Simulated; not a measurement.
# BaCr2As2: parallel and opposed starts

Wanted: the moments of BaCr2As2 and the energy of each order that was tried.

Method: PBEsol; plane-wave spin-polarised DFT, collinear, default PAW files, self-consistent single point.

**What experiment says.**

For BaCr2As2, ThCr2Si2 type tetragonal (polycrystalline, instrument E9, 2 K), “Antiferromagnetic structure and electronic properties of BaCr2As2 and BaCrFeAs2” (2017, arxiv:1701.03127) gives, by powder neutron diffraction: moment (ordered moment per Cr, G-type AFM) 1.88 ± 0.02 μB [E9 instrument value, called more reliable; E2 data give 1.80(2) muB].

In doubt: warnings of the run leave room for a lower electronic state, so energies may not be the lowest and differences between runs may mislead.

## Step 1: Starting point

The structure is tetragonal, space group I4/mmm (No. 139). Conventional cell: a = 4.130 Å, b = 4.130 Å, c = 12.993 Å, α = 90.00°, β = 90.00°, γ = 90.00°. Ba has 8 As at 3.50 Å and 8 Cr at 3.85 Å nearest. Nearest to Cr lie 4 As at 2.45 Å and 4 Cr at 2.92 Å and 4 Ba at 3.85 Å. As has 4 Cr at 2.45 Å and 4 Ba at 3.50 Å nearest. Farther neighbours are not listed.

## Step 2: Start 1: ferro ++

The first start has every moment pointing the same way.

Contents of input.yaml:

```yaml
crystal:
  lattice:
    - [-2.065104, 2.065104, 6.496691]
    - [2.065104, -2.065104, 6.496691]
    - [2.065104, 2.065104, -6.496691]
  atoms:
    - { symbol: Ba, position: [0.0, 0.0, 0.0] }
    - { symbol: Cr, position: [0.75, 0.25, 0.5], spin: 2.5 }
    - { symbol: Cr, position: [0.25, 0.75, 0.5], spin: 2.5 }
    - { symbol: As, position: [0.351788, 0.351788, 0.0] }
    - { symbol: As, position: [0.648212, 0.648212, 0.0] }
magnetization:
  spin_polarized: true
kpoints:
  mp_grid: { grid: [12, 12, 12] }
hamiltonian:
  xc: pbesol
scf:
  occupations: { method: fermi_dirac, width: 0.1 }
checkpoint:
  write: ground.run
  compress: false
  write_wavefunctions: false
  write_every: 100000
output:
  write_density: true
  write_potential: true
  elf: true
  volumetric_format: npy
```

On the command line:

```
> dft run input.yaml --threads 4 --pin off --max-ram 8192MiB --backend cpu --events-out ev --progress --plain --runs-dir out
```

Numbers of over 12 decimals in the logs are rounded to 6 here.

The program printed:

```text
basis.fft_grid_basis auto: the FFT boxes are laid along the combinations [[1, -1, 0], [0, 1, 0], [1, 0, 1]] of the cell's own vectors, 5.841, 7.123 and 4.130 Å long. The dense box has 40×48×30 points. Along the cell's own vectors, as sized, it would have 48×48×48, 1.92 times as many. Of the 16 symmetry operations that the crystal satisfies within crystal.symmetry.tolerance (time reversal apart; of a slab, those that  [...]
Engine: dft, aarch64-unknown-linux-gnu
Pseudopotentials: kind: paw
Pseudopotential: Ba, paw, valence charge 10, recommended cutoff 420 eV (normal), Ba.paw
Pseudopotential: Cr, paw, valence charge 14, recommended cutoff 420 eV (normal), Cr.paw
Pseudopotential: As, paw, valence charge 15, recommended cutoff 420 eV (normal), As.paw
Functional definition: PBEsol
  exchange = pbesol_x
  correlation = pbesol_c
Crystal: 5 atoms, lattice volume = 110.825 Å³
Basis set: ecut = 420 eV, 2153 PW (Γ), FFT grids on a1−a2, a2, a1+a3
Bands: 44, of which v1, the nominal top of the filled ones, is band 34 counted from 1 (33 counted from 0)
Symmetry: 16 space group operations
Space group: I4/mmm (ITA 139), of the structure as read, at distance tolerance 4.8e-5 Å
Magnetic group: BNS 139.531 (UNI 1191), of the structure as read, at distance tolerance 4.8e-5 Å
k-points: 163 of 1728
Non-local potential: Ba, projectors of the file, l = 0: 3, l = 1: 2, l = 2: 2, l = 3: 2
Non-local potential: Cr, projectors of the file, l = 0: 3, l = 1: 2, l = 2: 3, l = 3: 1
Non-local potential: As, projectors of the file, l = 0: 2, l = 1: 2, l = 2: 3, l = 3: 1
PAW form: soft (Blöchl's): semilocal exchange-correlation on the pseudo side does not see the compensation charge
PAW frozen core: Ba, regenerated for the run's functional, and the local potential with it (the file was generated under x = pbe(κ = 0.804, μ = 0.219515), c = pbe(β = 0.066725))
PAW frozen core: Cr, regenerated for the run's functional, and the local potential with it (the file was generated under x = pbe(κ = 0.804, μ = 0.219515), c = pbe(β = 0.066725))
PAW frozen core: As, regenerated for the run's functional, and the local potential with it (the file was generated under x = pbe(κ = 0.804, μ = 0.219515), c = pbe(β = 0.066725))
PAW one-centre angular grid: Ba, 194 points (default); XC on 64 Gauss nodes
PAW one-centre angular grid: Cr, 590 points (default); XC on 64 Gauss nodes
PAW one-centre angular grid: As, 590 points (default); XC on 64 Gauss nodes
Initial density: superposition of atomic densities (chi_scale 0.1, normalization cell, long waves kept (reshape's long-wave potential 0.03 eV rms))
Starting moments: Σ|m| = 5 μB on 2 of 5 sites
Initial wavefunctions: pseudopotential atomic-orbital guess
Functional: x = pbesol(κ = 0.804, μ = 0.123457), c = pbesol(β = 0.046)
SCF iter   1: F=—  HF=-22191.817576 eV  |F-HF|=—  |Δ(HF+E_count)|=         —  Δρ=8.77e-2 (↑8.77e-2 ↓3.07e-2)  dr2=2.07e1  dr2_m=1.15e0  M=2.862 μB ∫|m|=3.329 μB  β_m=0.30  ethr=3.10e-3  ⟨swp⟩=9.8  Hψ=67816  notcnv=0
Mixer restart at iter 1: flushing history
preconditioner: auto → Kerker (q_TF=auto, 2.515 Å⁻¹)  [metal: Δε(μ)=0.002 eV  Ē_g=8.085 eV  σ=0.100 eV  W_gap=0.01  n_scr=32 (ndim 8)  ℏωp=19.3 eV  f_vac=0.000  D(μ)=5.98/eV (n_scr^D=54)]
spin=Collinear: Kerker preconditioning applied to the charge; magnetization (m = ρ↑ − ρ↓) channel mixes plain (no charge-response kernel on spin).
SCF iter   2: F=—  HF=-22190.093693 eV  |F-HF|=—  |Δ(HF+E_count)|=    1.72e0  Δρ=2.17e-2 (↑2.16e-2 ↓2.17e-2)  dr2=4.22e0  dr2_m=3.87e-2  M=3.906 μB ∫|m|=4.286 μB  β_m=0.35  ethr=3.10e-3  ⟨swp⟩=4.0  Hψ=34544  notcnv=0  defer=72
SCF iter   3: F=—  HF=-22189.423259 eV  |F-HF|=—  |Δ(HF+E_count)|=   6.70e-1  Δρ=1.80e-2 (↑1.80e-2 ↓1.67e-2)  dr2=9.46e-1  dr2_m=1.87e-1  M=4.464 μB ∫|m|=4.873 μB  β_m=0.68  ethr=3.10e-3  ⟨swp⟩=3.5  Hψ=23217  notcnv=0  defer=35
SCF iter   4: F=—  HF=-22189.245482 eV  |F-HF|=—  |Δ(HF+E_count)|=   1.78e-1  Δρ=8.28e-3 (↑8.28e-3 ↓5.04e-3)  dr2=2.25e-1  dr2_m=3.53e-3  M=4.737 μB ∫|m|=5.258 μB  β_m=0.64  ethr=1.39e-3  ⟨swp⟩=4.9  Hψ=28242  notcnv=0  defer=25
SCF iter   5: F=—  HF=-22189.258495 eV  |F-HF|=—  |Δ(HF+E_count)|=         —  Δρ=2.33e-3 (↑2.03e-3 ↓2.33e-3)  dr2=3.39e-2  dr2_m=2.62e-4  M=4.681 μB ∫|m|=5.194 μB  β_m=0.64  ethr=3.31e-4  ⟨swp⟩=3.3  Hψ=30125  notcnv=0  defer=28
Mixer restart at iter 5: flushing history
SCF iter   6: F=—  HF=-22189.261279 eV  |F-HF|=—  |Δ(HF+E_count)|=   2.78e-3  Δρ=1.39e-3 (↑1.39e-3 ↓1.27e-3)  dr2=7.82e-3  dr2_m=8.96e-4  M=4.662 μB ∫|m|=5.171 μB  β_m=0.77  ethr=4.99e-5  ⟨swp⟩=2.0  Hψ=21409  notcnv=0  defer=29
SCF iter   7: F=—  HF=-22189.259914 eV  |F-HF|=—  |Δ(HF+E_count)|=   1.36e-3  Δρ=1.03e-3 (↑1.03e-3 ↓4.73e-4)  dr2=4.51e-3  dr2_m=1.47e-4  M=4.684 μB ∫|m|=5.193 μB  β_m=0.71  ethr=1.15e-5  ⟨swp⟩=2.0  Hψ=27270  notcnv=0  defer=29
SCF iter   8: F=—  HF=-22189.259098 eV  |F-HF|=—  |Δ(HF+E_count)|=   8.16e-4  Δρ=5.27e-4 (↑5.27e-4 ↓3.93e-4)  dr2=9.97e-4  dr2_m=7.67e-6  M=4.677 μB ∫|m|=5.182 μB  β_m=0.85  ethr=6.63e-6  ⟨swp⟩=2.0  Hψ=19109  notcnv=0  defer=33
SCF iter   9: F=—  HF=-22189.259593 eV  |F-HF|=—  |Δ(HF+E_count)|=   4.95e-4  Δρ=1.82e-4 (↑1.82e-4 ↓1.02e-4)  dr2=1.14e-4  dr2_m=7.69e-6  M=4.686 μB ∫|m|=5.191 μB  β_m=0.77  ethr=1.47e-6  ⟨swp⟩=2.6  Hψ=27653  notcnv=0  defer=32
SCF iter  10: F=—  HF=-22189.259543 eV  |F-HF|=—  |Δ(HF+E_count)|=   4.99e-5  Δρ=1.64e-4 (↑1.64e-4 ↓6.38e-5)  dr2=6.93e-5  dr2_m=4.09e-6  M=4.688 μB ∫|m|=5.193 μB  β_m=0.82  ethr=1.68e-7  ⟨swp⟩=2.0  Hψ=20615  notcnv=0  defer=33
SCF iter  11: F=—  HF=-22189.259544 eV  |F-HF|=—  |Δ(HF+E_count)|=   1.14e-6  Δρ=4.38e-5 (↑4.38e-5 ↓1.92e-5)  dr2=7.68e-6  dr2_m=2.29e-7  M=4.688 μB ∫|m|=5.193 μB  β_m=0.91  ethr=1.02e-7  ⟨swp⟩=2.3  Hψ=22629  notcnv=0  defer=33
SCF iter  12: F=—  HF=-22189.259545 eV  |F-HF|=—  |Δ(HF+E_count)|=   3.85e-7  Δρ=1.20e-5 (↑1.20e-5 ↓7.80e-6)  dr2=8.56e-7  dr2_m=6.63e-9  M=4.687 μB ∫|m|=5.192 μB  β_m=0.95  ethr=1.13e-8  ⟨swp⟩=2.0  Hψ=20692  notcnv=0  defer=33
SCF iter  13: F=—  HF=-22189.259545 eV  |F-HF|=—  |Δ(HF+E_count)|=   7.61e-8  Δρ=1.52e-6 (↑1.30e-6 ↓1.52e-6)  dr2=1.01e-8  dr2_m=3.71e-10  M=4.687 μB ∫|m|=5.192 μB  β_m=0.98  ethr=1.26e-9  ⟨swp⟩=2.0  Hψ=19020  notcnv=0  defer=33
SCF iter  14: F=-22189.259545 eV  HF=-22189.259545 eV  |F-HF|=4.89e-9  |Δ(HF+E_count)|=   2.22e-9  Δρ=9.03e-7 (↑7.86e-7 ↓9.03e-7)  dr2=5.96e-9  dr2_m=1.89e-11  M=4.687 μB ∫|m|=5.192 μB  ethr=1.49e-11  ⟨swp⟩=5.1  Hψ=53219  notcnv=0
SCF 1 converged in 14 iterations: F = -22189.259545 eV  dr2 = 5.96e-9
  greatest PAW one-centre occupation: 1.000 electrons in one spin orbital (limit 2), on the Cr atom at site 2 (counted from 0), in its partial waves of l = 0
WARN: an SCF from antiferromagnetic starting moments (0.00, -2.50, 2.50, 0.00, 0.00 Bohr magnetons, atom by atom) was not made, by what the run has read of turns of its moments that order reads lower: the deck asks for what bars it, or types moments that do (magnetization.spin_polarized, in the input reference, names some of the keys), or the run goes by scf.lower_state_search: light, the default, which as a rule tries one only behind a close that has lost an order of both signs, or on which an open d or half-filled 4f shell of a PAW file has lost a moment that was set nearer to Hund's than to what is left; [rest of the remark cut]
SCF converged after 14 iterations
Magnetization: 4.6873 μB (36.3437 up, 31.6563 down)
Absolute magnetization: 5.1890 μB (∫|ρ↑−ρ↓|, with the PAW one-centre terms)
Spin contamination: 0.1615 ħ² per cell (⟨S²⟩ above its minimum at these occupations)
Per-site moments (μB) at R_I (Å): [(-0.0048235, 1.443038), (2.139212, 1.011580), (2.139212, 1.011580), (-0.073832, 1.011580), (-0.073832, 1.011580)]
Free energy (F): -22189.259545 eV
Harris-Foulkes:  -22189.259545 eV  (|F-HF|=4.89e-9)
Internal energy: -22189.135329 eV  (E = F + TS)
E sigma→0 (E₀):  -22189.197437 eV
Entropy (-TS):   -0.124215 eV (-24.843 meV/atom)
Fermi energy:    11.536101 eV
--- Per-component energies (eV) ---
  E_band       = -945.627547
  E_kinetic    = 1061.963863
  E_local      = -8856.886321  (includes V_loc(G=0)·N_el)
  E_nonlocal   = -1110.419956
  E_hartree    = 4334.801007
  E_xc         = -600.446448
  E_vxc        = -647.971707  (∫ρ·V_xc dr)
  E_paw        = -11067.195171  (= ΣΔE_a)
  E_vpaw       = -61.922243  (= ΣTr[D̂ρ^β])
  E_aug_tail   = 0.000680  (compensation charges beyond the density's cutoff)
  E_ewald      = -5953.357273
  E_core_change = 2.404290  (= ΣΔE_core)
  E_smearing   = -0.124215  (= −TS)
  E_closure    = -0.000000  (closes the sum)
  Σ components = -22189.259545   (vs F -22189.259545, Δ=0.00e0)
--- Band table (eV; the first three rows and the last of 326) ---
  k-point 0 ↑: bands = [... 30 lower, 9.2454, 10.3994, 10.4772, 11.3147, 11.3185, 11.3185, 11.7846, 12.4085, ... 6 higher]
  k-point 1 ↑: bands = [... 30 lower, 9.3089, 10.4405, 10.4895, 11.1658, 11.2257, 11.2355, 11.8425, 12.4215, ... 6 higher]
  k-point 2 ↑: bands = [... 30 lower, 9.4505, 10.4668, 10.4835, 10.8331, 11.0187, 11.0420, 11.9421, 12.4339, ... 6 higher]
  k-point 162 ↓: bands = [... 30 lower, 10.5311, 11.2036, 11.2429, 13.0403, 13.3668, 13.3668, 13.6326, 13.7022, ... 6 higher]
```

Run time: 47 s. Hardware: 4 threads of Arm Neoverse V2, shared host; peak memory 1.3 GiB; 3 min of CPU time.

Site moment by atom:

| atom | site moment (μB) |
| --- | --- |
| Ba1 | 0.00 |
| Cr2 | 2.14 |
| Cr3 | 2.14 |
| As4 | -0.07 |
| As5 | -0.07 |

The run ends ferromagnetic, with moments up to 2.14 μB.

Spin density in the ac plane of the conventional cell at fractional y = 0.000, with atoms of Ba and Cr and As within 0.2 Å of it.

Values in e/Å³, 24 rows by 14 columns, each cell a mean:
```
0.0 0.0 0.0 0.0 0.0 0.0 0.0 0.0 0.0 0.0 0.0 0.0 0.0 0.0
0.0 0.0 0.0 0.0 0.0 0.0 0.0 0.0 0.0 0.0 0.0 0.0 0.0 0.0
0.0 0.0 0.0 0.0 0.0 0.0 0.0 0.0 0.0 0.0 0.0 0.0 0.0 0.0
0.0 0.0 0.0 0.0 0.0 0.0 0.1 0.1 0.1 0.0 0.0 0.0 0.0 0.0
0.0 0.0 0.0 0.0 0.1 0.2 0.5 0.6 0.4 0.2 0.1 0.0 0.0 0.0
0.0 0.0 0.0 0.1 0.3 0.8 2.0 2.6 1.4 0.5 0.1 0.0 0.0 0.0
0.0 0.0 0.0 0.1 0.2 0.7 1.5 1.9 1.1 0.4 0.1 0.0 0.0 0.0
0.0 0.0 0.0 0.0 0.1 0.1 0.2 0.3 0.2 0.1 0.0 0.0 0.0 0.0
0.0 0.0 0.0 0.0 0.0 0.0 0.0 0.0 0.0 0.0 0.0 0.0 0.0 0.0
0.0 0.0 0.0 0.0 0.0 0.0 0.0 0.0 0.0 0.0 0.0 0.0 0.0 0.0
0.0 0.0 0.0 0.0 0.0 0.0 0.0 0.0 0.0 0.0 0.0 0.0 0.0 0.0
0.0 0.0 0.0 0.0 0.0 0.0 0.0 0.0 0.0 0.0 0.0 0.0 0.0 0.0
0.0 0.0 0.0 0.0 0.0 0.0 0.0 0.0 0.0 0.0 0.0 0.0 0.0 0.0
0.0 0.0 0.0 0.0 0.0 0.0 0.0 0.0 0.0 0.0 0.0 0.0 0.0 0.0
0.0 0.0 0.0 0.0 0.0 0.0 0.0 0.0 0.0 0.0 0.0 0.0 0.0 0.0
0.0 0.0 0.0 0.0 0.0 0.0 0.1 0.1 0.0 0.0 0.0 0.0 0.0 0.0
0.0 0.0 0.0 0.0 0.1 0.2 0.5 0.6 0.4 0.1 0.1 0.0 0.0 0.0
0.0 0.0 0.0 0.1 0.3 0.8 2.0 2.6 1.4 0.5 0.1 0.0 0.0 0.0
0.0 0.0 0.0 0.1 0.2 0.6 1.5 1.9 1.1 0.4 0.1 0.0 0.0 0.0
0.0 0.0 0.0 0.0 0.1 0.1 0.2 0.3 0.2 0.1 0.0 0.0 0.0 0.0
0.0 0.0 0.0 0.0 0.0 0.0 0.0 0.0 0.0 0.0 0.0 0.0 0.0 0.0
0.0 0.0 0.0 0.0 0.0 0.0 0.0 0.0 0.0 0.0 0.0 0.0 0.0 0.0
0.0 0.0 0.0 0.0 0.0 0.0 0.0 0.0 0.0 0.0 0.0 0.0 0.0 0.0
0.0 0.0 0.0 0.0 0.0 0.0 0.0 0.0 0.0 0.0 0.0 0.0 0.0 0.0
```
Columns run along a (4.1 Å), rows up along c (13.0 Å), edges of the conventional cell, whose origin can differ from the input's. Atoms in or near the plane, at fractional coordinates: Ba at (0.00, 0.00), Cr at (0.50, 0.75), Cr at (0.50, 0.25), As at (0.00, 0.35), As at (0.00, 0.65).

Valence density in the ac plane of the conventional cell at fractional y = 0.000, with atoms of Ba and Cr and As within 0.2 Å of it. It is the smooth field of the valence electrons, not physical close to the nuclei.

Ten steps, logarithmic in the rise over the least value, from '_' (0 e/Å³) to '@' (26 e/Å³), each cell a mean:
```
------::..__________::------
----::..______________..::--
____________________________
____________________________
________..--==++--::________
______..--**%%@@##++::..____
::::....--++##%%##==::..::::
%%**--::..::::--::..::::++##
@@%%==::..________....--**@@
++==::..____________..::--++
......__________________....
____________________________
____________________________
::....________________....::
##**--....__________..::==**
@@%%++::....____......--**@@
**==--::::--==++==::::::--++
........--**%%@@##++::......
______..::++##%%##==..______
__________..::--::..________
____________________________
....____________________....
----::..____________..::----
::------..__________::----::
```
Columns run along a (4.1 Å), rows up along c (13.0 Å), edges of the conventional cell, whose origin can differ from the input's. Atoms in or near the plane, at fractional coordinates: Ba at (0.00, 0.00), Cr at (0.50, 0.75), Cr at (0.50, 0.25), As at (0.00, 0.35), As at (0.00, 0.65).

ELF in the ac plane of the conventional cell at fractional y = 0.000, with atoms of Ba and Cr and As within 0.2 Å of it. It is the smooth field of the valence electrons, not physical close to the nuclei.

Values, 24 rows by 14 columns, each cell a mean:
```
0.29 0.54 0.81 0.80 0.49 0.14 0.04 0.03 0.06 0.28 0.66 0.84 0.72 0.38
0.79 0.78 0.67 0.44 0.17 0.07 0.08 0.09 0.07 0.10 0.28 0.56 0.74 0.78
0.32 0.26 0.17 0.11 0.10 0.14 0.17 0.18 0.16 0.12 0.10 0.13 0.22 0.30
0.10 0.11 0.13 0.15 0.16 0.16 0.17 0.17 0.16 0.16 0.16 0.14 0.12 0.11
0.22 0.22 0.20 0.15 0.14 0.26 0.40 0.43 0.34 0.20 0.14 0.17 0.21 0.22
0.41 0.38 0.28 0.16 0.25 0.61 0.84 0.87 0.77 0.44 0.17 0.21 0.34 0.40
0.54 0.56 0.51 0.33 0.26 0.51 0.74 0.79 0.66 0.37 0.25 0.43 0.55 0.55
0.30 0.42 0.59 0.58 0.40 0.25 0.26 0.27 0.24 0.30 0.50 0.61 0.53 0.35
0.22 0.32 0.57 0.66 0.60 0.40 0.22 0.19 0.29 0.50 0.64 0.64 0.46 0.24
0.55 0.62 0.68 0.68 0.57 0.36 0.20 0.16 0.26 0.46 0.64 0.69 0.66 0.58
0.68 0.67 0.62 0.51 0.32 0.16 0.08 0.06 0.10 0.22 0.41 0.57 0.65 0.67
0.32 0.30 0.25 0.17 0.09 0.05 0.03 0.02 0.03 0.06 0.13 0.21 0.28 0.32
0.45 0.42 0.36 0.25 0.14 0.06 0.04 0.03 0.04 0.09 0.19 0.30 0.39 0.44
0.70 0.70 0.68 0.60 0.42 0.22 0.11 0.09 0.15 0.30 0.51 0.65 0.70 0.70
0.42 0.52 0.65 0.68 0.60 0.40 0.23 0.19 0.29 0.50 0.65 0.68 0.60 0.46
0.19 0.30 0.55 0.65 0.56 0.35 0.20 0.17 0.25 0.45 0.62 0.63 0.45 0.21
0.41 0.51 0.59 0.52 0.32 0.28 0.40 0.43 0.34 0.27 0.41 0.58 0.56 0.45
0.53 0.53 0.44 0.26 0.27 0.60 0.83 0.87 0.76 0.43 0.22 0.34 0.50 0.53
0.34 0.32 0.24 0.14 0.22 0.53 0.75 0.79 0.67 0.37 0.15 0.18 0.29 0.34
0.18 0.19 0.18 0.16 0.14 0.18 0.26 0.27 0.22 0.15 0.14 0.17 0.19 0.19
0.10 0.10 0.11 0.13 0.15 0.17 0.18 0.19 0.18 0.16 0.14 0.11 0.10 0.10
0.51 0.44 0.30 0.15 0.09 0.11 0.14 0.16 0.13 0.09 0.11 0.21 0.37 0.48
0.74 0.79 0.78 0.58 0.27 0.08 0.06 0.06 0.06 0.14 0.41 0.70 0.81 0.77
0.13 0.39 0.79 0.83 0.56 0.16 0.03 0.02 0.06 0.33 0.72 0.85 0.64 0.21
```
Columns run along a (4.1 Å), rows up along c (13.0 Å), edges of the conventional cell, whose origin can differ from the input's. Atoms in or near the plane, at fractional coordinates: Ba at (0.00, 0.00), Cr at (0.50, 0.75), Cr at (0.50, 0.25), As at (0.00, 0.35), As at (0.00, 0.65).

## Step 3: Run 2 (antiferro +−)

Opposed moments come next; the k mesh has the same density, so that energies compare.

input.yaml, the sections that differ from step 2:

```yaml
crystal:
  lattice:
    - [-2.065104, 2.065104, 6.496691]
    - [2.065104, -2.065104, 6.496691]
    - [2.065104, 2.065104, -6.496691]
  atoms:
    - { symbol: Ba, position: [0.0, 0.0, 0.0] }
    - { symbol: Cr, position: [0.75, 0.25, 0.5], spin: 2.5 }
    - { symbol: Cr, position: [0.25, 0.75, 0.5], spin: -2.5 }
    - { symbol: As, position: [0.351788, 0.351788, 0.0] }
    - { symbol: As, position: [0.648212, 0.648212, 0.0] }
# magnetization, kpoints, hamiltonian, scf, checkpoint: as in step 2
# output: removed
```

The program printed:

```text
[...]
Crystal: 5 atoms, lattice volume = 110.825 Å³
Basis set: ecut = 420 eV, 2153 PW (Γ), FFT grids on a1+a3, a2+a3, a3
Bands: 44, of which v1, the nominal top of the filled ones, is band 34 counted from 1 (33 counted from 0)
Symmetry: 8 space group operations
[...]
k-points: 163 of 1728 (time reversal used)
[...]
Starting moments: Σ|m| = 5 μB on 2 of 5 sites
Starting magnetic order: antiferromagnet; an inversion exchanges its spin sublattices: spin-degenerate at every k-point
[...]
SCF iter   1: F=—  HF=-22191.837533 eV  |F-HF|=—  |Δ(HF+E_count)|=         —  Δρ=5.94e-2 (↑5.94e-2 ↓5.94e-2)  dr2=2.06e1  dr2_m=3.93e-1  M=-0.000 μB ∫|m|=4.063 μB  β_m=0.30  ethr=3.10e-3  ⟨swp⟩=9.9  Hψ=69339  notcnv=0
[...]
SCF iter  13: F=-22189.384905 eV  HF=-22189.384905 eV  |F-HF|=8.58e-8  |Δ(HF+E_count)|=   6.94e-9  Δρ=4.77e-6 (↑3.95e-6 ↓4.77e-6)  dr2=8.84e-8  dr2_m=3.88e-9  M=-0.000 μB ∫|m|=5.791 μB  ethr=4.02e-11  ⟨swp⟩=2.1  Hψ=44308  notcnv=0
SCF 1 converged in 13 iterations: F = -22189.384905 eV  dr2 = 8.84e-8
[...]
WARN: an SCF from ferromagnetic starting moments (0.00, -2.56, -2.56, 0.00, 0.00 Bohr magnetons, atom by atom) was not made, by what the run has read of turns of its moments that order reads lower: the deck asks for what bars it, or types moments that do (magnetization.spin_polarized, in the input reference, names some of the keys), or the run goes by scf.lower_state_search: light, the default, which as a rule tries one only behind a close that has lost an order of both signs, or on which an open d or half-filled 4f shell of a PAW file has lost a moment that was set nearer to Hund's than to what is left; [rest of the remark cut]
SCF converged after 13 iterations
Magnetization: -0.0000 μB (34.0000 up, 34.0000 down)
Absolute magnetization: 5.7986 μB (∫|ρ↑−ρ↓|, with the PAW one-centre terms)
[...]
Per-site moments (μB) at R_I (Å): [(-6.271115211577686e-9, 1.443038), (2.396888, 1.011580), (-2.396894, 1.011580), (-2.6268672767602665e-7, 1.011580), (-2.62686727909863e-7, 1.011580)]
Free energy (F): -22189.384905 eV
[...]
Internal energy: -22189.254884 eV  (E = F + TS)
E sigma→0 (E₀):  -22189.319895 eV
Entropy (-TS):   -0.130021 eV (-26.004 meV/atom)
Fermi energy:    11.387158 eV
[...]
```

Run time: 55 s. Hardware: 4 threads; peak memory 1.3 GiB; 3.6 min of CPU time.

Site moment by atom:

| atom | site moment (μB) |
| --- | --- |
| Ba1 | 0.00 |
| Cr2 | 2.40 |
| Cr3 | -2.40 |
| As4 | 0.00 |
| As5 | 0.00 |

The run ends antiferromagnetic, with moments up to 2.40 μB, 25.1 meV an atom below the first run in free energy.

(Continued in part 2 of 2.)

[Logs and program files are shortened in this print: banners, set-up blocks, solver, clock and traceback lines can be left out without a mark of their own.]

[Logs are printed without paths, hosts, clocks, repeated set-up lines and the standing remarks that a program may print on its own settings, such as how far it seeks lower states.]

[Hosts, paths, dates, database ids (printed as entryN), source tags and the programs' standing remarks are cut or masked in the printed files.]

[Where a cell is said to come from a database of computed structures, the database is the Materials Project.]
